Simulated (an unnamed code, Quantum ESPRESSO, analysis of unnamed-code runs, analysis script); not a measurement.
# H_i (bond centre, by P) in AlP (F-43m): levels and formation energies (Quantum ESPRESSO)

At which Fermi levels does H_i (bond centre, by P) in AlP (F-43m) change its charge? Model: a cell of 54 host atoms with 1 H put in.

Method: Quantum ESPRESSO plane-wave DFT, PBEsol, GBRV 1.5 PBEsol potentials, in Quantum ESPRESSO 7.5.

### 1. The starting structure

The cell holds 55 atoms: 27 Al, 27 P and 1 H. Its edges and angles: a = 11.598 Å, b = 11.598 Å, c = 11.598 Å, α = 60.0°, β = 60.0°, γ = 60.0°. It derives from AlP (space group F-43m). Nearest the centre at fractional (0.375, 0.375, 0.542): H55 at 0.00 Å, Al29 at 1.18 Å, P28 at 1.18 Å, P30 at 2.98 Å, P24 at 2.98 Å, P12 at 2.98 Å, Al33 at 2.98 Å, Al45 at 2.98 Å.

Coordinates:

```
CELL_PARAMETERS angstrom
0.00000 8.20136 8.20136
8.20136 0.00000 8.20136
8.20136 8.20136 0.00000
ATOMIC_POSITIONS crystal
Al 0.00000 0.00000 0.00000
P 0.08333 0.08333 0.08333
Al 0.00000 0.00000 0.33333
P 0.08333 0.08333 0.41667
Al 0.00000 0.00000 0.66667
P 0.08333 0.08333 0.75000
Al 0.00000 0.33333 0.00000
P 0.08333 0.41667 0.08333
Al 0.00000 0.33333 0.33333
P 0.08333 0.41667 0.41667
Al 0.00000 0.33333 0.66667
P 0.08333 0.41667 0.75000
Al 0.00000 0.66667 0.00000
P 0.08333 0.75000 0.08333
Al 0.00000 0.66667 0.33333
P 0.08333 0.75000 0.41667
Al 0.00000 0.66667 0.66667
P 0.08333 0.75000 0.75000
Al 0.33333 0.00000 0.00000
P 0.41667 0.08333 0.08333
Al 0.33333 0.00000 0.33333
P 0.41667 0.08333 0.41667
Al 0.33333 0.00000 0.66667
P 0.41667 0.08333 0.75000
Al 0.33333 0.33333 0.00000
P 0.41667 0.41667 0.08333
Al 0.33333 0.33333 0.33333
P 0.41667 0.41667 0.41667
Al 0.33333 0.33333 0.66667
P 0.41667 0.41667 0.75000
Al 0.33333 0.66667 0.00000
P 0.41667 0.75000 0.08333
Al 0.33333 0.66667 0.33333
P 0.41667 0.75000 0.41667
Al 0.33333 0.66667 0.66667
P 0.41667 0.75000 0.75000
Al 0.66667 0.00000 0.00000
P 0.75000 0.08333 0.08333
Al 0.66667 0.00000 0.33333
P 0.75000 0.08333 0.41667
Al 0.66667 0.00000 0.66667
P 0.75000 0.08333 0.75000
Al 0.66667 0.33333 0.00000
P 0.75000 0.41667 0.08333
Al 0.66667 0.33333 0.33333
P 0.75000 0.41667 0.41667
Al 0.66667 0.33333 0.66667
P 0.75000 0.41667 0.75000
Al 0.66667 0.66667 0.00000
P 0.75000 0.75000 0.08333
Al 0.66667 0.66667 0.33333
P 0.75000 0.75000 0.41667
Al 0.66667 0.66667 0.66667
P 0.75000 0.75000 0.75000
H 0.37500 0.37500 0.54167
```

Screening for the image-charge correction: ε∞ = 8.58, ε0 = 10.80, from a response run on this crystal (DFPT, PBEsol, ph.x of Quantum ESPRESSO) at that run's own cell.

The cell's shortest repeat is 11.6 Å.

### 2. Quantum ESPRESSO: the charge states

Each charge needs its own total energy at its own relaxed structure. Quantum ESPRESSO starts from the structures that the unnamed code relaxed in the same cell. A uniform background keeps charged cells neutral.

Method: Quantum ESPRESSO plane-wave DFT, PBEsol, GBRV 1.5 PBEsol potentials. One state in full; the table below says how the others differ.

File pw.in:

```
&CONTROL
  calculation = 'relax'
  prefix = 'pwscf'
  outdir = './tmp'
  pseudo_dir = './pseudo'
  tprnfor = .true.
  disk_io = 'low'
  nstep = 70
  forc_conv_thr = 0.00078
  etot_conv_thr = 0.0001
/
&SYSTEM
  ibrav = 0
  nat = 55
  ntyp = 3
  ecutwfc = 40
  ecutrho = 324
  nbnd = 113
  occupations = 'smearing'
  smearing = 'fd'
  degauss = 0.00073499
  tot_charge = -1
  nosym = .true.
/
&ELECTRONS
  conv_thr = 6d-08
  electron_maxstep = 100
  mixing_beta = 0.5
/
&IONS
  ion_dynamics = 'bfgs'
/
ATOMIC_SPECIES
Al    26.9815 al_pbesol_v1.uspp.F.UPF
P     30.9738 p_pbesol_v1.5.uspp.F.UPF
H      1.0080 h_pbesol_v1.4.uspp.F.UPF
CELL_PARAMETERS angstrom
   0.0000000000    8.2013632410    8.2013632410
   8.2013632410    0.0000000000    8.2013632410
   8.2013632410    8.2013632410    0.0000000000
ATOMIC_POSITIONS crystal
Al     0.0003615502    0.0002511083    0.0011176952
P      0.0837057153    0.0836017840    0.0833589587
[... 7 atom lines left out ...]
P      0.0843960861    0.4167049761    0.4161541655
Al     0.0002116997    0.3334611992    0.6659332058
P      0.0777925356    0.4225926530    0.7469583030
[... 9 atom lines left out ...]
P      0.4168055626    0.0843439259    0.4161474733
[... 1 atom line left out ...]
P      0.4227393951    0.0776728087    0.7469247874
[... 2 atom lines left out ...]
Al     0.3331956675    0.3331432730    0.3247703566
P      0.4257718395    0.4256936231    0.3895918606
Al     0.2910021756    0.2908482515    0.7920807789
P      0.4217248975    0.4216123609    0.7420765027
[... 2 atom lines left out ...]
Al     0.3341305320    0.6741211450    0.3257857964
[... 11 atom lines left out ...]
Al     0.6742111531    0.3340056834    0.3258741944
[... 9 atom lines left out ...]
H      0.3761984363    0.3764184086    0.5409766623
K_POINTS crystal
1
0.25 0.25 0.25 1.0
```

File pp_potential.in:

```
&INPUTPP
  prefix = 'pwscf'
  outdir = './tmp'
  filplot = 'potential.dat'
  plot_num = 11
/
&PLOT
  nfile = 1
  filepp(1) = 'potential.dat'
  iflag = 3
  output_format = 6
  fileout = 'potential.cube'
/
```

On the command line:

```bash
$ OMP_NUM_THREADS=1 mpirun -n 4 pw.x -in pw.in > pw.out
$ OMP_NUM_THREADS=1 mpirun -n 4 pp.x -in pp_potential.in > pp_potential.out
```

Output:

```text
[shortened: banners, details of potentials and solvers, and blank lines are left out]
     bravais-lattice index     =            0
     lattice parameter (alat)  =      21.9179  a.u.
     unit-cell volume          =    7445.3435 (a.u.)^3
     number of atoms/cell      =           55
     number of atomic types    =            3
     number of electrons       =       218.00
     number of Kohn-Sham states=          113
     kinetic-energy cutoff     =      40.0000  Ry
     charge density cutoff     =     324.0000  Ry
     scf convergence threshold =      6.0E-08
     mixing beta               =       0.5000
     number of iterations used =            8  plain     mixing
     energy convergence thresh.=      1.0E-04
     force convergence thresh. =      7.8E-04
     Exchange-correlation= SLA  PW   PSX  PSC
                           (   1   4  10   8   0   0   0)
     nstep                     =           70
     crystal axes: (cart. coord. in units of alat)
               a(1) = (   0.000000   0.707107   0.707107 )
               a(2) = (   0.707107   0.000000   0.707107 )
               a(3) = (   0.707107   0.707107   0.000000 )
     PseudoPot. # 1 for Al read from file:
     al_pbesol_v1.uspp.F.UPF
     Pseudo is Ultrasoft + core correction, Zval =  3.0
[...]
PseudoPot. # 2 for P  read from file:
     p_pbesol_v1.5.uspp.F.UPF
     Pseudo is Ultrasoft + core correction, Zval =  5.0
[...]
PseudoPot. # 3 for H  read from file:
     h_pbesol_v1.4.uspp.F.UPF
     Pseudo is Ultrasoft, Zval =  1.0
     atomic species   valence    mass     pseudopotential
[...]
Forces acting on atoms (cartesian axes, Ry/au):
     atom    1 type  1   force =     0.00000359    0.00000817    0.00001045
[...]
Total force =     0.002393     Total SCF correction =     0.000302
[...]
number of scf cycles    =   1
     number of bfgs steps    =   0
     energy             new  =    -600.3257625347 Ry
     new trust radius        =       0.0016298381 bohr
[...]
ATOMIC_POSITIONS (crystal)
Al               0.0003620352        0.0002512979        0.0011177375
[...]
Self-consistent Calculation
     iteration #  1     ecut=    40.00 Ry     beta= 0.50
     total energy              =    -600.32576604 Ry
     estimated scf accuracy    <       0.00000102 Ry
     iteration #  2     ecut=    40.00 Ry     beta= 0.50
     total energy              =    -600.32576622 Ry
     estimated scf accuracy    <       0.00000087 Ry
     iteration #  3     ecut=    40.00 Ry     beta= 0.50
[...]
k = 0.1768 0.1768 0.1768 ( 31782 PWs)   bands (ev):
    -6.5478  -5.9795  -5.7327  -5.5907  -5.5805  -5.4732  -5.3806  -5.3729
[...]
the Fermi energy is     6.5141 ev
!    total energy              =    -600.32576636 Ry
     estimated scf accuracy    <       0.00000004 Ry
[...]
convergence has been achieved in   3 iterations
     Forces acting on atoms (cartesian axes, Ry/au):
     atom    1 type  1   force =    -0.00000182    0.00000163    0.00000201
[...]
Total force =     0.000892     Total SCF correction =     0.000276
[...]
bfgs converged in   2 scf cycles and   1 bfgs steps
[...]
End of BFGS Geometry Optimization
     Final energy             =    -600.3257663566 Ry
[...]
ATOMIC_POSITIONS (crystal)
Al               0.0003620352        0.0002512979        0.0011177375
[...]
JOB DONE.
```

Run time: 2.5 min. Hardware: 4 MPI ranks of Arm Neoverse V1, shared host; peak memory 3.3 GiB; 9.9 min of CPU time.

The runs, on 4 MPI ranks of Arm Neoverse V1, shared host:

| charge | moment held (μB) | k-points | occupations | outcome | force calls | largest force component (eV/Å) | time |
| --- | --- | --- | --- | --- | --- | --- | --- |
| −1 | no spin | one point at (¼, ¼, ¼) | 0.01 eV wide | converged | 2 | 0.0070 | 2.5 min |
| −1 | no spin | 2×2×2 shifted by half a step | 0.01 eV wide | converged | 1 | 0.22 | 6.2 min |
| +1 | no spin | one point at (¼, ¼, ¼) | fixed | converged | 1 | 0.017 | 1.9 min |
| +1 | no spin | 2×2×2 shifted by half a step | fixed | converged | 1 | 0.073 | 5.7 min |
| 0 | 1 | one point at (¼, ¼, ¼) | fixed | converged | 1 | 0.015 | 3.9 min |
| 0 | 1 | 2×2×2 shifted by half a step | fixed | converged | 1 | 0.15 | 11 min |

### 3. Corrections and levels

A charged cell interacts with its periodic copies and the background. The energy of a point charge, screened by the host's static dielectric constant, removes the leading part. The potential at far atoms (Gaussian weight of 0.7 Å), less the host's and less the model's, gives a shift, which enters times the charge.

The host is the defect-free supercell at the same k-points; band edges come from the unit cell, dense mesh. Chemical potentials: Al (fcc), H (H2 molecule) and P (black phosphorus), in the same program.

Quantum ESPRESSO, by state, in eV:

| charge | moment (μB) | energy over the host, electrons at the valence top | point-charge term | shift at far sites | its spread | correction |
| --- | --- | --- | --- | --- | --- | --- |
| −1 | 0 | -12.210 | 0.186 | 0.048 | 0.012 | 0.138 |
| +1 | 0 | -15.339 | 0.186 | -0.007 | 0.009 | 0.179 |
| 0 | 1 | -13.754 | 0.000 | 0.017 | 0.006 | 0.000 |

Potentials at atomic sites for charge −1, some of the atoms:

| atom | distance from the model charge, at the starting site (Å) | potential less the host's (eV) | point-charge model (eV) |
| --- | --- | --- | --- |
| P28 | 1.441 | -0.200 | 0.558 |
| P12 | 3.010 | -0.037 | 0.093 |
| Al45 | 3.064 | -0.056 | 0.086 |
| P22 | 4.036 | -0.056 | -0.001 |
| Al35 | 4.044 | -0.030 | -0.001 |
| P40 | 4.047 | -0.056 | -0.001 |
| Al41 | 4.058 | -0.036 | -0.002 |
| Al19 | 4.809 | 0.061 | -0.034 |
| Al15 | 4.881 | -0.047 | -0.044 |
| P18 | 4.887 | -0.013 | -0.044 |
| P32 | 4.928 | 0.072 | -0.037 |
| Al49 | 5.593 | 0.024 | -0.056 |
| P8 | 5.608 | -0.022 | -0.056 |
| P48 | 6.221 | -0.011 | -0.058 |
| Al9 | 6.226 | -0.021 | -0.058 |
| P38 | 6.228 | -0.027 | -0.075 |
| P50 | 6.235 | -0.024 | -0.075 |
| Al5 | 6.793 | -0.020 | -0.068 |

Levels between the charges obtained, the lowest state of each, in eV from the valence top:

| level | corrected | uncorrected |
| --- | --- | --- |
| (+1/0) | 1.406 | 1.585 |
| (0/−1) | 1.682 | 1.544 |

Limit set by the element alone; other compounds of these elements are not counted. Chemical potentials from the elements' reference states: Al 0.00 eV, P -1.14 eV, H 0.00 eV. Formation energies (Al-rich), with the Fermi level at the valence top and at the conduction bottom (gap 1.45 eV):

| charge | at valence top (eV) | at conduction bottom (eV) | correction included (eV) |
| --- | --- | --- | --- |
| +1 | 0.43 | 1.88 | 0.18 |
| 0 | 1.84 | 1.84 | 0.00 |
| −1 | 3.52 | 2.07 | 0.14 |

Fermi level (eV), lowest formation energy (eV) and a bar from the least value:
```
     0.00       0.43 
     0.13       0.56 ###
     0.26       0.69 ######
     0.40       0.83 ########
     0.53       0.96 ###########
     0.66       1.09 ##############
     0.79       1.22 #################
     0.92       1.35 ####################
     1.05       1.49 #######################
     1.19       1.62 #########################
     1.32       1.75 ############################
     1.45       1.84 ##############################
```

Limit set by the element alone; other compounds of these elements are not counted. Chemical potentials from the elements' reference states: P 0.00 eV, Al -1.14 eV, H 0.00 eV. Formation energy by charge state (P-rich; gap 1.45 eV):

| charge | at valence top (eV) | at conduction bottom (eV) | correction included (eV) |
| --- | --- | --- | --- |
| +1 | 0.43 | 1.88 | 0.18 |
| 0 | 1.84 | 1.84 | 0.00 |
| −1 | 3.52 | 2.07 | 0.14 |

| Fermi level (eV) | lowest formation energy (eV) |
| --- | --- |
| 0.00 | 0.43 |
| 0.13 | 0.56 |
| 0.26 | 0.69 |
| 0.40 | 0.83 |
| 0.53 | 0.96 |
| 0.66 | 1.09 |
| 0.79 | 1.22 |
| 0.92 | 1.35 |
| 1.05 | 1.49 |
| 1.19 | 1.62 |
| 1.32 | 1.75 |
| 1.45 | 1.84 |

### 4. What came out

* gap of the host: 1.45 eV
* formation energy at charge plus 1, Fermi level at the valence top, the exchanged atoms from their elements: 0.43 eV
* formation energy at charge 0, Fermi level at the valence top, the exchanged atoms from their elements: 1.84 eV

What this shows: With Quantum ESPRESSO, H_i (bond centre, by P) has (+1/0) at 1.41 eV from the valence top, in doubt (see the remarks), in a gap of 1.45 eV (charges −1 to +1 were run). The largest correction, 0.179 eV at charge +1, is 0.186 eV from the point charge and -0.007 eV from the shift. Of the steps between neighbouring charges, (0/−1) (1.68 eV) lies outside the gap. Where such a step puts a carrier into a host band, it costs more at these k-points than at the band edge (no band-filling term is applied), and its value means little; where the carrier stays bound, the too small gap or a large relaxation puts the step outside. (+1/0) stands at 1.41 eV corrected and at 1.57 eV with the shift of the neutral cell alone; the second value is within 0.25 eV of a band edge or past it. The correction assumes a bound carrier. (+1/0) lies within 0.15 eV of a band edge, inside the error of the method. The largest move off an ideal site is 0.5 Å at charge +1 and 1.2 Å at −1; each charge was relaxed from one start, so a lower structure may have been missed. At the relaxations' single k-point the defect-free supercell missed the unit cell's energy by 0.09 eV an atom, so the energies were taken again on a 2×2×2 mesh, where forces reach 0.22 eV/Å: the structures are not quite minima there. The foreign element is taken from its own standard phase; compounds that it forms with the host's elements would lower its chemical potential, for oxides and fluorides by several eV, and raise these energies as much. The elemental reference is the H2 molecule, taken at 0 K, with no correction of the binding and no zero-point energy. What this leaves open: PBEsol makes the gap too small and tends to spread out bound carriers; force components of up to 0.22 eV/Å remain in a run at the final settings.

[Logs are printed without paths, hosts, clocks, repeated set-up lines and the standing remarks that a program may print on its own settings, such as how far it seeks lower states.]

[Hosts, paths, dates, database ids (printed as entryN), source tags and the programs' standing remarks are cut or masked in the printed files.]

[Where a table of states has a column of steps, it counts the stored structures, which are thinned; the runs took as many ionic steps or more.]

[For some hosts the program warned that the k-mesh of the response run may be too coarse for force constants and the static dielectric constant; such warnings are not shown here.]
